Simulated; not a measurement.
**Collinear magnetic orders of FeAgO2**

Does FeAgO2 prefer parallel or opposed moments?

Calculated with an electronic-structure code; PBE with U = 4.5 eV on Fe d; plane-wave spin-polarised DFT, collinear, default PAW files, self-consistent single point.

## Step 1: Set-up

The structure is trigonal, space group R-3m (No. 166). Conventional cell: a = 3.039 Å, b = 3.039 Å, c = 18.590 Å, α = 90.00°, β = 90.00°, γ = 120.00°. Nearest to Fe lie 6 O at 2.04 Å. Nearest to Ag lie 2 O at 2.07 Å. Nearest to O lie 3 Fe at 2.04 Å and 1 Ag at 2.07 Å. Farther neighbours and most contacts between anions are not listed.

## Step 2: Order 1, typed as ferro +

The first start has every moment pointing the same way.

Input file input.yaml:

```yaml
crystal:
  lattice:
    - [1.51955, 0.8773126015, 6.1966666667]
    - [-1.51955, 0.8773126015, 6.1966666667]
    - [0.0, -1.7546252031, 6.1966666667]
  atoms:
    - { symbol: Fe, position: [0.5, 0.5, 0.5], spin: 4.0 }
    - { symbol: Ag, position: [0.0, 0.0, 0.0] }
    - { symbol: O, position: [0.1112, 0.1112, 0.1112] }
    - { symbol: O, position: [0.8888, 0.8888, 0.8888] }
magnetization:
  spin_polarized: true
kpoints:
  mp_grid: { grid: [10, 10, 10] }
hamiltonian:
  xc: pbe
  hubbard: { sites: [{ species: Fe, l: d, u_eff: 4.5 }] }
scf:
  occupations: { method: fermi_dirac, width: 0.1 }
checkpoint:
  write: ground.run
  compress: false
  write_wavefunctions: false
  write_every: 100000
```

Started as:

```console
dft run input.yaml --threads 2 --pin off --max-ram 5120MiB --backend cpu --events-out ev --progress --plain --runs-dir out
```

Numbers of over 12 decimals in the logs are rounded to 6 here.

What it wrote:

```text
basis.fft_grid_basis auto: the FFT boxes are laid along the combinations [[1, 0, -1], [0, 1, -1], [0, 0, 1]] of the cell's own vectors, 3.039, 3.039 and 6.440 Å long. The dense box has 24×24×45 points. Along the cell's own vectors, as sized, it would have 45×45×45, 3.52 times as many. Of the 12 symmetry operations that the crystal satisfies within crystal.symmetry.tolerance (time reversal apart; of a slab, those that [...]
Fe: projections on atomic orbitals take those of the free atom [Ne] 3s2 3p6 3d6 4s2, of charge +0.00 (hamiltonian.pseudopotentials.projection_atoms); the dataset's partial waves leave at most 1.1e-6 of an orbital's norm unspanned inside its sphere
Ag: projections on atomic orbitals take those of the free atom [Ar 3d10] 4s2 4p6 4d10 5s1, of charge +0.00 (hamiltonian.pseudopotentials.projection_atoms); the dataset's partial waves leave at most 1.2e-5 of an orbital's norm unspanned inside its sphere
O: projections on atomic orbitals take those of the free atom [He] 2s2 2p4, of charge +0.00 (hamiltonian.pseudopotentials.projection_atoms); the dataset's partial waves leave at most 1.9e-8 of an orbital's norm unspanned inside its sphere
Engine: dft, aarch64-unknown-linux-gnu
Pseudopotentials: kind: paw
Pseudopotential: Fe, paw, valence charge 16, recommended cutoff 420 eV (normal), Fe.paw
Pseudopotential: Ag, paw, valence charge 19, recommended cutoff 420 eV (normal), Ag.paw
Pseudopotential: O, paw, valence charge 6, recommended cutoff 420 eV (normal), O.paw
Functional definition: PBE
  parameter kappa = 0.804
  parameter beta = 0.066725
  exchange = pbe_x(kappa = kappa, mu = beta*pi^2/3)
  correlation = pbe_c(beta = beta)
Crystal: 4 atoms, lattice volume = 49.565 Å³
Basis set: ecut = 420 eV, 951 PW (Γ), FFT grids on a1−a3, a2−a3, a3
Bands: 31, of which v1, the nominal top of the filled ones, is band 24 counted from 1 (23 counted from 0)
Symmetry: 12 space group operations
Space group: R-3m (ITA 166), of the structure as read, at distance tolerance 3.7e-5 Å
Magnetic group: BNS 166.97 (UNI 1327), of the structure as read, at distance tolerance 3.7e-5 Å
k-points: 116 of 1000
Non-local potential: Fe, projectors of the file, l = 0: 3, l = 1: 2, l = 2: 3, l = 3: 1
Non-local potential: Ag, projectors of the file, l = 0: 3, l = 1: 2, l = 2: 2, l = 3: 1
Non-local potential: O, projectors of the file, l = 0: 2, l = 1: 2, l = 2: 1
PAW form: soft (Blöchl's): semilocal exchange-correlation on the pseudo side does not see the compensation charge
PAW one-centre angular grid: Fe, 590 points (default); XC on 64 Gauss nodes
PAW one-centre angular grid: Ag, 590 points (default); XC on 64 Gauss nodes
PAW one-centre angular grid: O, 110 points (default); XC on 64 Gauss nodes
Initial density: superposition of atomic densities (chi_scale 0.1, normalization cell, long waves kept (reshape's long-wave potential 0.59 eV rms))
Starting moments: Σ|m| = 4 μB on 1 of 4 sites
Initial wavefunctions: pseudopotential atomic-orbital guess
Functional: x = pbe(κ = 0.804, μ = 0.219515), c = pbe(β = 0.066725)
SCF iter   1: F=—  HF=-13202.144880 eV  |F-HF|=—  |Δ(HF+E_count)|=         —  Δρ=5.33e-2 (↑4.97e-2 ↓5.33e-2)  dr2=2.29e0  dr2_m=8.05e-1  M=4.921 μB ∫|m|=4.921 μB  β_m=1.00  ethr=3.10e-3  ⟨swp⟩=5.2  Hψ=24876  notcnv=0
preconditioner: auto → Kerker (q_TF=auto, 2.704 Å⁻¹)  [metal: Δε(μ)=0.052 eV  Ē_g=12.290 eV  σ=0.100 eV  W_gap=0.13  n_scr=16 (ndim 8)  ℏωp=29.4 eV  f_vac=0.000  D(μ)=0.66/eV (n_scr^D=2)]
spin=Collinear: Kerker preconditioning applied to the charge; magnetization (m = ρ↑ − ρ↓) channel mixes plain (no charge-response kernel on spin).
SCF iter   2: F=—  HF=-13202.029565 eV  |F-HF|=—  |Δ(HF+E_count)|=   1.15e-1  Δρ=2.20e-2 (↑1.87e-2 ↓2.20e-2)  dr2=1.46e0  dr2_m=2.16e-2  M=4.996 μB ∫|m|=4.996 μB  β_m=1.00  ethr=3.10e-3  ⟨swp⟩=2.0  Hψ=10323  notcnv=0  defer=118
preconditioner: auto → none  [insulator: Δε(μ)=0.505 eV  Ē_g=12.395 eV  σ=0.100 eV  W_gap=0.79  n_scr=16 (ndim 8)  ℏωp=29.4 eV  f_vac=0.001  D(μ)=0.04/eV (n_scr^D=0)  ε∞_Penn≈6.6]
SCF iter   3: F=—  HF=-13202.112649 eV  |F-HF|=—  |Δ(HF+E_count)|=   8.31e-2  Δρ=2.96e-2 (↑1.14e-2 ↓2.96e-2)  dr2=6.05e-1  dr2_m=6.41e-2  M=4.940 μB ∫|m|=4.940 μB  β_m=0.30  ethr=3.10e-3  ⟨swp⟩=3.2  Hψ=13604  notcnv=0  defer=129
SCF iter   4: F=—  HF=-13202.227085 eV  |F-HF|=—  |Δ(HF+E_count)|=   1.14e-1  Δρ=6.16e-3 (↑6.09e-3 ↓6.16e-3)  dr2=7.41e-2  dr2_m=1.51e-3  M=4.998 μB ∫|m|=4.999 μB  β_m=1.00  ethr=1.29e-3  ⟨swp⟩=2.6  Hψ=12692  notcnv=0  defer=179
SCF iter   5: F=—  HF=-13202.318045 eV  |F-HF|=—  |Δ(HF+E_count)|=   9.10e-2  Δρ=2.63e-3 (↑2.63e-3 ↓2.41e-3)  dr2=4.74e-3  dr2_m=9.09e-4  M=4.998 μB ∫|m|=4.998 μB  β_m=0.30  ethr=1.58e-4  ⟨swp⟩=2.5  Hψ=13859  notcnv=0  defer=129
SCF iter   6: F=—  HF=-13202.366058 eV  |F-HF|=—  |Δ(HF+E_count)|=   4.80e-2  Δρ=1.62e-3 (↑7.35e-4 ↓1.62e-3)  dr2=7.43e-4  dr2_m=4.04e-4  M=4.998 μB ∫|m|=4.999 μB  β_m=0.30  ethr=1.01e-5  ⟨swp⟩=2.1  Hψ=13121  notcnv=0  defer=115
SCF iter   7: F=—  HF=-13202.389832 eV  |F-HF|=—  |Δ(HF+E_count)|=   2.38e-2  Δρ=9.92e-4 (↑6.76e-4 ↓9.92e-4)  dr2=9.96e-5  dr2_m=2.59e-4  M=4.999 μB ∫|m|=4.999 μB  β_m=0.30  ethr=1.58e-6  ⟨swp⟩=2.0  Hψ=12393  notcnv=0  defer=115
Mixer restart at iter 7: flushing history
spin-set hold released at iteration 7 (site moments contracting): the magnetisation degrees of freedom join the quasi-Newton model from the next iteration; the mixer history was flushed
SCF iter   8: F=—  HF=-13202.401842 eV  |F-HF|=—  |Δ(HF+E_count)|=   1.20e-2  Δρ=7.71e-4 (↑5.84e-4 ↓7.71e-4)  dr2=4.76e-5  dr2_m=1.75e-4  M=4.999 μB ∫|m|=4.999 μB  β_m=0.65  ethr=2.12e-7  ⟨swp⟩=2.0  Hψ=12561  notcnv=0  defer=115
SCF iter   9: F=—  HF=-13202.414878 eV  |F-HF|=—  |Δ(HF+E_count)|=   1.30e-2  Δρ=1.18e-3 (↑3.72e-4 ↓1.18e-3)  dr2=1.17e-3  dr2_m=1.03e-4  M=4.999 μB ∫|m|=5.000 μB  β_m=0.52  ethr=1.01e-7  ⟨swp⟩=3.0  Hψ=15402  notcnv=0  defer=115
SCF iter  10: F=—  HF=-13202.414676 eV  |F-HF|=—  |Δ(HF+E_count)|=   2.02e-4  Δρ=2.50e-4 (↑2.04e-4 ↓2.50e-4)  dr2=1.47e-5  dr2_m=1.67e-5  M=4.999 μB ∫|m|=5.000 μB  β_m=0.68  ethr=1.01e-7  ⟨swp⟩=2.1  Hψ=12670  notcnv=0  defer=115
SCF iter  11: F=—  HF=-13202.414734 eV  |F-HF|=—  |Δ(HF+E_count)|=   5.79e-5  Δρ=2.71e-4 (↑9.06e-5 ↓2.71e-4)  dr2=3.86e-5  dr2_m=8.13e-6  M=4.999 μB ∫|m|=5.000 μB  β_m=0.72  ethr=3.13e-8  ⟨swp⟩=2.0  Hψ=12563  notcnv=0  defer=115
SCF iter  12: F=—  HF=-13202.414741 eV  |F-HF|=—  |Δ(HF+E_count)|=   7.16e-6  Δρ=1.15e-4 (↑1.15e-4 ↓1.12e-4)  dr2=2.52e-5  dr2_m=7.36e-7  M=4.999 μB ∫|m|=5.000 μB  β_m=0.56  ethr=3.13e-8  ⟨swp⟩=2.0  Hψ=12549  notcnv=0  defer=115
SCF iter  13: F=—  HF=-13202.414736 eV  |F-HF|=—  |Δ(HF+E_count)|=   5.30e-6  Δρ=4.31e-5 (↑2.34e-5 ↓4.31e-5)  dr2=1.39e-6  dr2_m=2.32e-7  M=4.999 μB ∫|m|=5.000 μB  β_m=0.48  ethr=3.13e-8  ⟨swp⟩=2.0  Hψ=11655  notcnv=0  defer=115
iter 14 did not close the SCF: its close was put off for a magnetic moment that had not settled (scf_convergence_deferred on its scf_iter line)
SCF iter  14: F=-13202.414735 eV  HF=-13202.414735 eV  |F-HF|=3.61e-8  |Δ(HF+E_count)|=   2.85e-7  Δρ=1.94e-5 (↑9.73e-6 ↓1.94e-5)  dr2=8.33e-8  dr2_m=9.28e-8  M=4.999 μB ∫|m|=5.000 μB  β_m=0.69  ethr=2.13e-10  ⟨swp⟩=1.5  Hψ=17572  notcnv=0
SCF iter  15: F=-13202.414735 eV  HF=-13202.414735 eV  |F-HF|=2.05e-9  |Δ(HF+E_count)|=   1.72e-8  Δρ=1.27e-6 (↑1.12e-6 ↓1.27e-6)  dr2=2.27e-9  dr2_m=1.18e-10  M=4.999 μB ∫|m|=5.000 μB  ethr=1.77e-10  ⟨swp⟩=1.0  Hψ=17701  notcnv=0
SCF 1 converged in 15 iterations: F = -13202.414735 eV  dr2 = 2.27e-9
  greatest PAW one-centre occupation: 1.002 electrons in one spin orbital (limit 2), on the Fe atom at site 0 (counted from 0), in its partial waves of l = 1
SCF converged after 15 iterations
Magnetization: 4.9993 μB (25.9997 up, 21.0003 down)
Absolute magnetization: 4.9998 μB (∫|ρ↑−ρ↓|, with the PAW one-centre terms)
Spin contamination: 0.0046 ħ² per cell (⟨S²⟩ above its minimum at these occupations)
Per-site moments (μB) at R_I (Å): [(3.950497, 0.839509), (0.038862, 0.852723), (0.285650, 0.839509), (0.285650, 0.839509)]
Free energy (F): -13202.414735 eV
Harris-Foulkes:  -13202.414735 eV  (|F-HF|=2.05e-9)
Internal energy: -13202.414190 eV  (E = F + TS)
E sigma→0 (E₀):  -13202.414463 eV
Entropy (-TS):   -0.000546 eV (-0.136 meV/atom)
Fermi energy:    12.322176 eV
--- Per-component energies (eV) ---
  E_band       = -650.906113
  E_kinetic    = 1210.910077
  E_local      = -5782.065630  (includes V_loc(G=0)·N_el)
  E_nonlocal   = 403.144209
  E_hartree    = 2438.065375
  E_xc         = -445.925680
  E_vxc        = -569.099009  (∫ρ·V_xc dr)
  E_hubbard    = 1.440189  (on-site DFT+U / exact-exchange correction)
  E_vhub       = -10.159079  (the Hubbard potential's part of the band-sum identity)
  E_paw        = -5584.735533  (= ΣΔE_a)
  E_vpaw       = -779.773115  (= ΣTr[D̂ρ^β])
  E_aug_tail   = 0.005674  (compensation charges beyond the density's cutoff)
  E_ewald      = -5443.252870
  E_smearing   = -0.000546  (= −TS)
  E_closure    = -0.000000  (closes the sum)
  Σ components = -13202.414735   (vs F -13202.414735, Δ=0.00e0)
Occupation matrices written to <dir>
```

The job ended after 13 s (2 threads of Arm Neoverse V2, shared host; peak memory 0.58 GiB).

Site moment by atom:

| atom | site moment (μB) |
| --- | --- |
| Fe1 | 3.95 |
| Ag2 | 0.04 |
| O3 | 0.29 |
| O4 | 0.29 |

The run ends ferromagnetic, with moments up to 3.95 μB.

## Step 3: Run 2 (antiferro q=(0,1/2,1/2) +−)

Wavevectors q are in fractions of the reciprocal vectors of the first cell as typed.

Opposed moments come next; the k mesh has the same density, so that energies compare.

To compare like with like, the orbital state of the lowest run so far is carried over.

The cell is doubled to 8 atoms to hold this order.

Input file input.yaml:

```yaml
crystal:
  lattice:
    - [1.51955, 0.8773126015, 6.1966666667]
    - [-3.0391, 1.754625203, 12.3933333334]
    - [-1.51955, -0.8773126016, 12.3933333334]
  atoms:
    - { symbol: Fe, position: [0.5, 0.0, 0.5], spin: 4.0 }
    - { symbol: Fe, position: [0.5, 0.5, 0.5], spin: -4.0 }
    - { symbol: Ag, position: [0.0, 0.0, 0.0] }
    - { symbol: Ag, position: [0.0, 0.5, 0.0] }
    - { symbol: O, position: [0.1112, 0.0, 0.1112] }
    - { symbol: O, position: [0.1112, 0.5, 0.1112] }
    - { symbol: O, position: [0.8888, 0.0, 0.8888] }
    - { symbol: O, position: [0.8888, 0.5, 0.8888] }
magnetization:
  spin_polarized: true
kpoints:
  mp_grid: { grid: [10, 5, 10] }
hamiltonian:
  xc: pbe
  hubbard:
    occupation_matrices:
      a0_more:
        matrix:
          - [0.9974, 0.0, 0.0, 0.0, 0.0]
          - [0.0, 0.9956, 0.0, 0.0, -0.0021]
          - [0.0, 0.0, 0.9956, -0.0021, 0.0]
          - [0.0, 0.0, -0.0021, 0.996, 0.0]
          - [0.0, -0.0021, 0.0, 0.0, 0.996]
      a0_less:
        matrix:
          - [0.0603, 0.0, 0.0, 0.0, 0.0]
          - [0.0, 0.2113, 0.0, 0.0, 0.1071]
          - [0.0, 0.0, 0.2113, 0.1071, 0.0]
          - [0.0, 0.0, 0.1071, 0.1659, 0.0]
          - [0.0, 0.1071, 0.0, 0.0, 0.1659]
    sites:
      - { site: 0, l: d, u_eff: 4.5, starting_ns: [{ spin: up, occupation_matrix: a0_more }, { spin: down, occupation_matrix: a0_less }] }
      - { site: 1, l: d, u_eff: 4.5, starting_ns: [{ spin: up, occupation_matrix: a0_less }, { spin: down, occupation_matrix: a0_more }] }
scf:
  occupations: { method: fermi_dirac, width: 0.1 }
  lower_state_search: "off"
checkpoint:
  write: ground.run
  compress: false
  write_wavefunctions: false
  write_every: 100000
```

What it wrote:

```text
[...]
Crystal: 8 atoms, lattice volume = 99.131 Å³
Basis set: ecut = 420 eV, 1925 PW (Γ), FFT grids on a1, a2−a3, −2a1+a3
Bands: 62, of which v1, the nominal top of the filled ones, is band 47 counted from 1 (46 counted from 0)
Symmetry: 4 space group operations
[...]
k-points: 156 of 500
[...]
Starting moments: Σ|m| = 8 μB on 2 of 8 sites
Starting magnetic order: antiferromagnet; a translation exchanges its spin sublattices: spin-degenerate at every k-point
[...]
SCF iter   1: F=—  HF=-26404.746036 eV  |F-HF|=—  |Δ(HF+E_count)|=         —  Δρ=4.78e-2 (↑4.78e-2 ↓4.78e-2)  dr2=4.69e0  dr2_m=1.20e0  M=0.000 μB ∫|m|=8.798 μB  β_m=1.00  ethr=3.10e-3  ⟨swp⟩=5.1  Hψ=31561  notcnv=0  defer=86
[...]
spin=Collinear: Resta preconditioning applied to the charge; magnetization (m = ρ↑ − ρ↓) channel mixes plain (no charge-response kernel on spin).
SCF iter   2: F=—  HF=-26404.220471 eV  |F-HF|=—  |Δ(HF+E_count)|=   5.26e-1  Δρ=1.93e-2 (↑1.93e-2 ↓1.93e-2)  dr2=2.18e0  dr2_m=5.03e-2  M=0.000 μB ∫|m|=9.053 μB  β_m=1.00  ethr=3.10e-3  ⟨swp⟩=2.0  Hψ=12866  notcnv=0  defer=547
[...]
SCF iter  14: F=-26404.886882 eV  HF=-26404.886882 eV  |F-HF|=9.67e-9  |Δ(HF+E_count)|=   7.52e-8  Δρ=2.66e-6 (↑2.66e-6 ↓2.66e-6)  dr2=1.92e-8  dr2_m=1.84e-9  M=0.000 μB ∫|m|=9.019 μB  ethr=1.06e-10  ⟨swp⟩=1.4  Hψ=24315  notcnv=0
SCF 1 converged in 14 iterations: F = -26404.886882 eV  dr2 = 1.92e-8
[...]
SCF converged after 14 iterations
Magnetization: 0.0000 μB (47.0000 up, 47.0000 down)
Absolute magnetization: 9.0346 μB (∫|ρ↑−ρ↓|, with the PAW one-centre terms)
[...]
Per-site moments (μB) at R_I (Å): [(3.926577, 0.839509), (-3.926577, 0.839509), (-0.00226926, 0.852723), (0.00226926, 0.852723), (-0.086408, 0.839509), (0.086408, 0.839509), (-0.086408, 0.839509), (0.086408, 0.839509)]
Free energy (F): -26404.886882 eV
[...]
Internal energy: -26404.886290 eV  (E = F + TS)
E sigma→0 (E₀):  -26404.886586 eV
Entropy (-TS):   -0.000592 eV (-0.074 meV/atom)
Fermi energy:    12.376800 eV
[...]
--- Specified on-site occupations, and those of the state reported ---
  electrons in the specified blocks: 11.5906 specified, 11.6063 found
  site 0 (l=d) ↓: largest change of an orbital's occupation 0.0138; electrons 0.8147 specified, 0.8279 found; spectral distance 0.0157
  site 1 (l=d) ↑: largest change of an orbital's occupation 0.0138; electrons 0.8147 specified, 0.8279 found; spectral distance 0.0157
[...]
Occupation matrices written to <dir>
```

It took 37 s on 2 threads; peak memory 1.5 GiB; 72 s of CPU time.

Site moment by atom:

| atom | site moment (μB) |
| --- | --- |
| Fe1 | 3.93 |
| Fe2 | -3.93 |
| Ag3 | 0.00 |
| Ag4 | 0.00 |
| O5 | -0.09 |
| O6 | 0.09 |
| O7 | -0.09 |
| O8 | 0.09 |

The run ends antiferromagnetic, with moments up to 3.93 μB, 7.18 meV an atom below the first run in free energy.

## Step 4: Run 3 (antiferro q=(0,0,1/2) +−)

A self-consistent run from these starting moments shows which magnetic state they lead to.

The shells start from the occupation matrices of the lowest run so far, in the hope that the orders share one orbital state.

The cell is doubled to 8 atoms to hold this order.

This run holds the same structure in another cell (b 12.881 → 6.440 Å, c 12.517 → 12.881 Å, α 13.6 → 27.3°, β 23.9 → 27.3°).

Input file input.yaml:

```yaml
crystal:
  lattice:
    - [1.51955, 0.8773126015, 6.1966666667]
    - [-1.51955, 0.8773126015, 6.1966666667]
    - [0.0, -3.5092504062, 12.3933333334]
  atoms:
    - { symbol: Fe, position: [0.5, 0.5, 0.25], spin: 4.0 }
    - { symbol: Fe, position: [0.5, 0.5, 0.75], spin: -4.0 }
    - { symbol: Ag, position: [0.0, 0.0, 0.0] }
    - { symbol: Ag, position: [0.0, 0.0, 0.5] }
    - { symbol: O, position: [0.1112, 0.1112, 0.0556] }
    - { symbol: O, position: [0.1112, 0.1112, 0.5556] }
    - { symbol: O, position: [0.8888, 0.8888, 0.4444] }
    - { symbol: O, position: [0.8888, 0.8888, 0.9444] }
magnetization:
  spin_polarized: true
kpoints:
  mp_grid: { grid: [10, 10, 5] }
hamiltonian:
  xc: pbe
  hubbard:
    occupation_matrices:
      a0_more:
        matrix:
          - [0.9971, -0.0004, -0.0002, 0.0, -0.0001]
          - [-0.0004, 0.9939, 0.0005, 0.0, -0.0027]
          - [-0.0002, 0.0005, 0.9933, -0.0027, 0.0]
          - [0.0, 0.0, -0.0027, 0.9955, -0.0001]
          - [-0.0001, -0.0027, 0.0, -0.0001, 0.9954]
      a0_less:
        matrix:
          - [0.0666, 0.0028, 0.0016, -0.0015, -0.0025]
          - [0.0028, 0.2102, -0.0076, -0.0001, 0.1027]
          - [0.0016, -0.0076, 0.219, 0.1028, -0.0001]
          - [-0.0015, -0.0001, 0.1028, 0.1677, -0.0028]
          - [-0.0025, 0.1027, -0.0001, -0.0028, 0.1645]
    sites:
      - { site: 0, l: d, u_eff: 4.5, starting_ns: [{ spin: up, occupation_matrix: a0_more }, { spin: down, occupation_matrix: a0_less }] }
      - { site: 1, l: d, u_eff: 4.5, starting_ns: [{ spin: up, occupation_matrix: a0_less }, { spin: down, occupation_matrix: a0_more }] }
scf:
  occupations: { method: fermi_dirac, width: 0.1 }
  lower_state_search: "off"
checkpoint:
  write: ground.run
  compress: false
  write_wavefunctions: false
  write_every: 100000
```

What it wrote:

```text
Warning: crystal.symmetry: narrowed to the stabiliser of the occupation matrices — unitary ops 4 → 2, anti-unitary 4 → 2; lowered by the specified shells (site 0, l: d), (site 1, l: d); largest admitted image defect 4.4e-16, smallest excluded 1.5e-2 — at a splitting's scale: the group the occupation matrices' own texture admits
[...]
Crystal: 8 atoms, lattice volume = 99.131 Å³
[...]
Free energy (F): -26404.883072 eV
[...]
Internal energy: -26404.882572 eV  (E = F + TS)
E sigma→0 (E₀):  -26404.882822 eV
Entropy (-TS):   -0.000500 eV (-0.062 meV/atom)
Fermi energy:    12.344864 eV
[...]
--- Specified on-site occupations, and those of the state reported ---
  electrons in the specified blocks: 11.6064 specified, 11.6056 found
[...]
Occupation matrices written to <dir>
[key lines of the parts left out:]
SCF converged after 14 iterations
Magnetization: 0.0000 μB (47.0000 up, 47.0000 down)
```

Run time: 56 s. Hardware: 2 threads; peak memory 2.1 GiB; 1.8 min of CPU time.

Site moment by atom:

| atom | site moment (μB) |
| --- | --- |
| Fe1 | 3.93 |
| Fe2 | -3.93 |
| Ag3 | 0.00 |
| Ag4 | 0.00 |
| O5 | 0.09 |
| O6 | -0.09 |
| O7 | 0.09 |
| O8 | -0.09 |

The run ends antiferromagnetic, with moments up to 3.93 μB, 6.70 meV an atom below the first run in free energy.

[end of part 1 of 2]

[Logs and program files are shortened in this print: banners, set-up blocks, solver, clock and traceback lines can be left out without a mark of their own.]

[Logs are printed without paths, hosts, clocks, repeated set-up lines and the standing remarks that a program may print on its own settings, such as how far it seeks lower states.]

[Hosts, paths, dates, database ids (printed as entryN), source tags and the programs' standing remarks are cut or masked in the printed files.]

[Where a cell is said to come from a database of computed structures, the database is the Materials Project.]
